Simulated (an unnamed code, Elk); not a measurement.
## Second-order optical response of CuAgI2 (model structure)

Aim: the second-order susceptibility of CuAgI2 (model structure), which has no centre of inversion. The cell was made here by substitution or stacking, whether or not such a phase is known. It was built so: 1 of the 2 Cu atoms of the cell replaced by Ag in the P6_3mc structure of CuI. The cell is first relaxed with the unnamed code.

Calculated with Elk 11.2.3 (patched build); DFT, LDA, all-electron APW+lo, Dirac cores, scalar-relativistic bands, independent-particle optical response without local fields.

## 1. The structure

The structure is trigonal, space group P3m1 (No. 156). Conventional cell: a = 4.403 Å, b = 4.403 Å, c = 7.243 Å, α = 90.00°, β = 90.00°, γ = 120.00°. Nearest to I lie 3 Cu at 2.68 Å and 1 Ag at 2.79 Å. Nearest to I lie 3 Ag at 2.68 Å and 1 Cu at 2.79 Å. Nearest to Ag lie 4 I at 2.68 to 2.79 Å. Nearest to Cu lie 4 I at 2.68 to 2.79 Å. 1 of the 2 Cu atoms of the cell replaced by Ag in the P6_3mc structure of CuI. Farther neighbours and most contacts between anions are not listed.

## 2. Relaxation

The structure was built or cut out here, so it is relaxed before any spectrum is computed.

This step: DFT, LDA, plane-wave PAW, default files, scalar-relativistic, relaxation (unnamed code).

Input file input.yaml:

```yaml
crystal:
  lattice:
    - [4.40303875, 0.0, 0.0]
    - [-2.20151937, 3.81314341, 0.0]
    - [0.0, 0.0, 7.24304982]
  atoms:
    - { symbol: I, position: [0.66666667, 0.33333333, 0.885] }
    - { symbol: I, position: [0.33333333, 0.66666667, 0.385] }
    - { symbol: Ag, position: [0.66666667, 0.33333333, 0.5] }
    - { symbol: Cu, position: [0.33333333, 0.66666667, 0.0] }
kpoints:
  mp_grid: { grid: [6, 6, 3] }
scf:
  occupations: { method: fermi_dirac, width: 0.05 }
hamiltonian:
  xc: lda
output:
  forces: true
  stress: true
relax:
  f_tol: 0.02
  max_steps: 50
  cell: {}
```

On the command line:

```sh
dft run input.yaml --threads 2 --pin off --max-ram 5120MiB --backend cpu --events-out ev --progress --plain --runs-dir out
```

Numbers of over 12 decimals in the logs are rounded to 6 here.

The program printed:

```text
Engine: dft, aarch64-unknown-linux-gnu
Pseudopotentials: kind: paw
Pseudopotential: I, paw, valence charge 17, recommended cutoff 420 eV (normal), I.paw
Pseudopotential: Ag, paw, valence charge 19, recommended cutoff 420 eV (normal), Ag.paw
Pseudopotential: Cu, paw, valence charge 19, recommended cutoff 420 eV (normal), Cu.paw
Functional definition: SPW92
  exchange = slater_x
[...]
cell:  # Å, volume = 113.1285 Å³
    - [4.256622, -2.7907565694931147e-9, 0]
    - [-2.128311, 3.686343, 0]
    - [0, 0, 7.209599]
  atoms:
    - { symbol: I, position: [0.666667, 0.333333, 0.895111] }
    - { symbol: I, position: [0.333333, 0.666667, 0.353779] }
    - { symbol: Ag, position: [0.666667, 0.333333, 0.520327] }
    - { symbol: Cu, position: [0.333333, 0.666667, 0.000783044] }
[key lines of the parts left out:]
SCF converged after 8 iterations
Free energy (F): -28726.031048 eV
Fermi energy:    9.081287 eV
P = ⅓ Tr σ = 0.0280 GPa (0.280 kbar)
```

Elapsed: 22 s, on 2 threads of Arm Neoverse V2, shared host; peak memory 0.4 GiB; 44 s of CPU time.

The steps of the relaxation:

```csv
step,energy less that of the first step (eV),largest force component (eV/Å),pressure (GPa),volume (Å³)
1,0.0000,0.9629,-1.95,121.61
2,-0.1863,0.3639,-0.95,116.48
3,-0.2217,0.0567,0.17,113.10
4,-0.2280,0.0370,-0.19,113.65
5,-0.2286,0.0065,0.03,113.13
6*,-0.2265,0.0066,0.03,113.13
```

Relaxation steps marked * repeat the geometry before them on a plane-wave basis chosen anew for their cell, so energy and pressure can jump there.

The run keeps the 6 symmetry operations that it works with, so distortions that break them were not tested.

```csv
"conventional cell, symmetrised",before,after,change
a (Å),4.403,4.257,-3.3 %
b (Å),4.403,4.257,-3.3 %
c (Å),7.243,7.210,-0.5 %
volume (Å³/atom),30.40,28.28,-7.0 %
```

The atoms that moved most (Å, as changes of fractional coordinates times the final cell):

```csv
atom,dx,dy,dz,length
I2,0.000,0.000,-0.225,0.225
Ag3,0.000,0.000,0.147,0.147
I1,0.000,0.000,0.073,0.073
Cu4,0.000,0.000,0.006,0.006
```

The relaxation ends with a largest force component of 0.0066 eV/Å and a pressure of 0.03 GPa.

## 3. Ground state

First the ground state: is it a metal or has it a gap?

This step: DFT, LDA, all-electron APW+lo, Dirac cores, scalar-relativistic bands, ground state (Elk 11.2.3 (patched build)).

Input file elk.in:

```
tasks
  0
  120

xctype
  3

nempty
  10

lorbcnd
  .true.

rgkmax
  7.0

swidth
  0.0018375

maxscl
  100

epsengy
  1e-05

sppath
  './'

avec
  8.0438499773 -0.0000000053 0.0000000000
  -4.0219249840 6.9661784273 0.0000000000
  0.0000000000 0.0000000000 13.6241672811

atoms
  3
  'I.in'
  2
  0.6666666667 0.3333333333 0.8951112597   0.000 0.000 0.000
  0.3333333333 0.6666666667 0.3537790418   0.000 0.000 0.000
  'Ag.in'
  1
  0.6666666667 0.3333333333 0.5203266549   0.000 0.000 0.000
  'Cu.in'
  1
  0.3333333333 0.6666666667 0.0007830436   0.000 0.000 0.000

ngridk
  6 6 3

vkloff
  0.5000 0.5000 0.5000
```

On the command line:

```sh
OMP_NUM_THREADS=2 elk
```

The program printed:

```text
┌─────────────────────────┐
│ Elk code version 11.2.3 │
└─────────────────────────┘

All units are atomic (Hartree, Bohr, etc.)

┌─────────────────────────────────────────────────┐
│ Ground-state run starting from atomic densities │
└─────────────────────────────────────────────────┘

Lattice vectors :
   8.043849977     -0.5300000000E-08   0.000000000
  -4.021924984       6.966178427       0.000000000
   0.000000000       0.000000000       13.62416728

Reciprocal lattice vectors :
  0.7811166702      0.4509779191      -0.000000000
[...]
species : 2 (Ag)
   atom 1                    :    45.98511418     ( -0.5331219786E-05)
  species : 3 (Cu)
   atom 1                    :    27.98247767     (  0.3215481499E-03)
 total in muffin-tins        :    175.1086610
 total calculated charge     :    181.9979876
 total charge                :    182.0000000
 error                       :   0.2012401448E-02

┌──────────────────────────────┐
│ Self-consistent loop stopped │
└──────────────────────────────┘

Warning : core states of species 1 leak from the muffin-tin :   0.4479824188E-03

Warning : core states of species 3 leak from the muffin-tin :   0.3215481499E-03

Wrote STATE.OUT
[key lines of the parts left out:]
total energy                :     -21191.498691513
```

This step gave:

| Item | Value |
| --- | --- |
| total energy | -21191 Ha |
| Fermi energy | 4.820 eV |
| DOS at the Fermi level | 2.85e-8 states/eV/cell |
| gap on the k-mesh | 1.841 eV |
| direct gap on the mesh | 1.841 eV |

There is a gap, 1.84 eV on this mesh (points off the mesh can give less).

## 4. Independent particles

The spectrum is a sum over vertical transitions between filled and empty bands at the fixed density, so many empty bands are needed.

This step: DFT, LDA, all-electron APW+lo, Dirac cores, scalar-relativistic bands, independent-particle optical response without local fields (Elk 11.2.3 (patched build)).

Changes to elk.in since step 3:

```diff
@@ -1,4 +1,7 @@
 tasks
-  0
-  120
+  121
+
+optcomp
+  1 1
+  3 3
 
@@ -17,9 +20,7 @@
 swidth
-  0.0018375
+  0.0055124
 
-maxscl
-  100
-
-epsengy
-  1e-05
+wplot
+  400 100 0
+  0.0 0.55124
```

On the command line:

```sh
OMP_NUM_THREADS=2 elk
```

The program printed:

```text
┌─────────────────────────────────┐
│ Elk code version 11.2.3 started │
└─────────────────────────────────┘

┌────────────────────┐
│ Current task : 121 │
└────────────────────┘
Info(checkmt): changed muffin-tin radius of species 1 (I) from   2.6000 to   2.4657
Info(checkmt): changed muffin-tin radius of species 2 (Ag) from   2.6000 to   2.5904
Info(checkmt): changed muffin-tin radius of species 3 (Cu) from   2.4000 to   2.2845

Info(findsymcrys): atomic basis shift (lattice) :
  0.3333333333      0.6666666667      0.4796733451
See GEOMETRY.OUT for new atomic positions

Info(dielectric):
 dielectric tensor written to EPSILON_ij.OUT
 optical conductivity written to SIGMA_ij.OUT
 for components
  i = 1, j = 1
  i = 3, j = 3

┌──────────────────┐
│ Elk code stopped │
└──────────────────┘
```

Read-outs, printed or worked out from the files:

```
electronic dielectric constant ε∞, mean over x, y and z (by symmetry where fewer were run) : 6.481
```

Sum at mesh points, not converged in k; values under the direct gap are tails of Lorentzian lines. The Im ε by photon energy; read off at these points:

```csv
photon energy (eV),E ∥ x,E ∥ z
0.00,0,0
0.50,0.0445,0.0467
1.00,0.113,0.112
1.50,0.340,0.272
2.00,1.64,1.62
2.50,1.29,2.51
3.00,2.32,4.60
3.50,3.72,4.04
3.86,5.29,5.27
4.00,5.12,5.60
4.50,4.73,7.02
5.00,6.65,7.05
5.29,8.20,8.68
5.50,8.13,9.27
6.00,7.77,7.87
6.41,7.89,7.04
6.50,7.83,6.97
7.00,7.01,5.84
7.50,7.00,6.94
8.00,4.63,5.27
8.50,3.87,4.30
9.00,3.54,3.20
9.50,2.72,3.14
10.00,2.59,2.63
10.50,2.13,2.04
11.00,1.77,1.57
11.50,1.53,1.27
12.00,1.31,1.05
12.50,1.17,1.13
13.00,1.09,1.11
13.50,0.965,0.929
14.00,0.861,0.907
14.50,0.797,0.832
```

The Im ε (E ∥ x) has its highest peak at 5.29 eV. 

## 5. Second-harmonic generation with scissors of 2 eV

χ(2) couples two photons to one and vanishes in a crystal with a centre of inversion.

This step: DFT, LDA, all-electron APW+lo, Dirac cores, scalar-relativistic bands, independent-particle second-harmonic generation (Elk 11.2.3 (patched build)).

Changes to elk.in since step 4:

```diff
@@ -1,7 +1,9 @@
 tasks
-  121
+  125
 
 optcomp
-  1 1
-  3 3
+  1 1 2
+  1 1 3
+  3 1 1
+  3 3 3
 
@@ -20,7 +22,10 @@
 swidth
-  0.0055124
+  0.0036749
 
 wplot
-  400 100 0
-  0.0 0.55124
+  240 100 0
+  0.0 0.2205
+
+scissor
+  0.073499
```

On the command line:

```sh
OMP_NUM_THREADS=2 elk
```

The program printed:

```text
┌─────────────────────────────────┐
│ Elk code version 11.2.3 started │
└─────────────────────────────────┘

┌────────────────────┐
│ Current task : 125 │
└────────────────────┘
Info(checkmt): changed muffin-tin radius of species 1 (I) from   2.6000 to   2.4657
Info(checkmt): changed muffin-tin radius of species 2 (Ag) from   2.6000 to   2.5904
Info(checkmt): changed muffin-tin radius of species 3 (Cu) from   2.4000 to   2.2845

Info(findsymcrys): atomic basis shift (lattice) :
  0.3333333333      0.6666666667      0.4796733451
See GEOMETRY.OUT for new atomic positions

Info(nonlinopt):
 Following the convention in Phys. Rev. B 48, 11705 (1993) and
 Phys. Rev. B 53, 10751 (1996), the second-order response
 functions χ_II(-2ω;ω,ω), η_II(-2ω;ω,ω) and i/2ω σ_II(-2ω;ω,ω)
 were written to the files CHI_II_2WWW_abc.OUT,
 ETA_II_2WWW_abc.OUT and SIGMA_II_2WWW_abc.OUT, respectively

 The total second-order response function χ(-2ω;ω,ω) was
 written to the file CHI_2WWW_abc.OUT

 This was done for Cartesian components :
  a = 1, b = 1, c = 2
  a = 1, b = 1, c = 3
  a = 3, b = 1, c = 1
  a = 3, b = 3, c = 3

┌──────────────────┐
│ Elk code stopped │
└──────────────────┘
```

Numbers from this step:

* largest chi(2) component at low energy: 1.690 pm/V
* largest chi(2) at a resonance: 99.07 pm/V

Sum at mesh points, not converged in k. The |χ(2)(−2ω;ω,ω)| by pump photon energy:

```csv
pump photon energy (eV),xxy (pm/V),xxz (pm/V),zxx (pm/V),zzz (pm/V)
0.25,1.71,0.373,0.265,1.27
0.50,1.75,0.395,0.312,1.31
0.75,1.84,0.435,0.405,1.37
1.00,1.96,0.500,0.576,1.48
1.25,2.13,0.608,0.905,1.67
1.50,2.31,0.798,1.63,2.01
1.75,2.37,1.19,3.79,3.02
2.00,5.08,2.71,12.0,7.56
2.25,7.41,3.61,7.18,7.56
2.50,6.20,7.91,3.27,24.2
2.75,13.1,0.721,18.8,37.7
3.00,26.6,11.8,15.1,19.3
3.25,34.2,18.4,21.6,78.4
3.50,49.8,25.1,15.0,67.7
3.75,78.5,50.9,43.2,82.2
4.00,74.0,35.4,41.5,33.0
4.25,81.0,21.8,31.1,34.0
4.50,65.6,26.7,11.3,15.1
4.75,47.8,31.2,40.8,95.3
5.00,15.4,33.2,20.6,54.5
5.25,7.74,13.6,26.2,22.5
5.50,16.3,17.3,8.84,35.7
5.75,10.7,9.42,21.8,22.5
```

## 6. Summary of results

```json
{"electronic dielectric constant ε∞, mean over x, y and z (by symmetry where fewer were run) (independent particles)": "6.48", "largest chi(2) component at low energy (second-harmonic generation with scissors of 2 eV, xxy)": "1.69 pm/V"}
```

The largest component at low energy is 1.69 pm/V with a scissors shift of 2 eV; the highest resonance of the components run reaches 99 pm/V on the program's fine grid, a height that hangs on mesh and broadening. Excitons and phonon-assisted transitions are missing, and so are local fields; LDA gaps are as a rule too small, which pulls the onset down and ε∞ up. Spin-orbit coupling is left out although heavy atoms are present. In the base run the sum runs over mesh points 0.29 Å⁻¹ apart with no interpolation, so peaks are partly noise of the mesh and static values carry its error. The mesh is shifted off Γ, so gaps read from it can miss the band edges. These are independent-particle sums without local fields or excitons; the scissors shift is typed, and χ(2) falls as the gap grows. Far below the gap xxz and zxx should agree (Kleinman symmetry); they don't here, so these values are doubtful. Second-order sums converge slowly in k, and this mesh is coarse, so single components can be off by a large factor.

[Machine, clock and banner lines and Python warnings are left out of the logs.]

[Logs are printed without paths, hosts, clocks, repeated set-up lines and the standing remarks that a program may print on its own settings, such as how far it seeks lower states.]

[Hosts, paths, dates, database ids (printed as entryN), source tags and the programs' standing remarks are cut or masked in the printed files.]
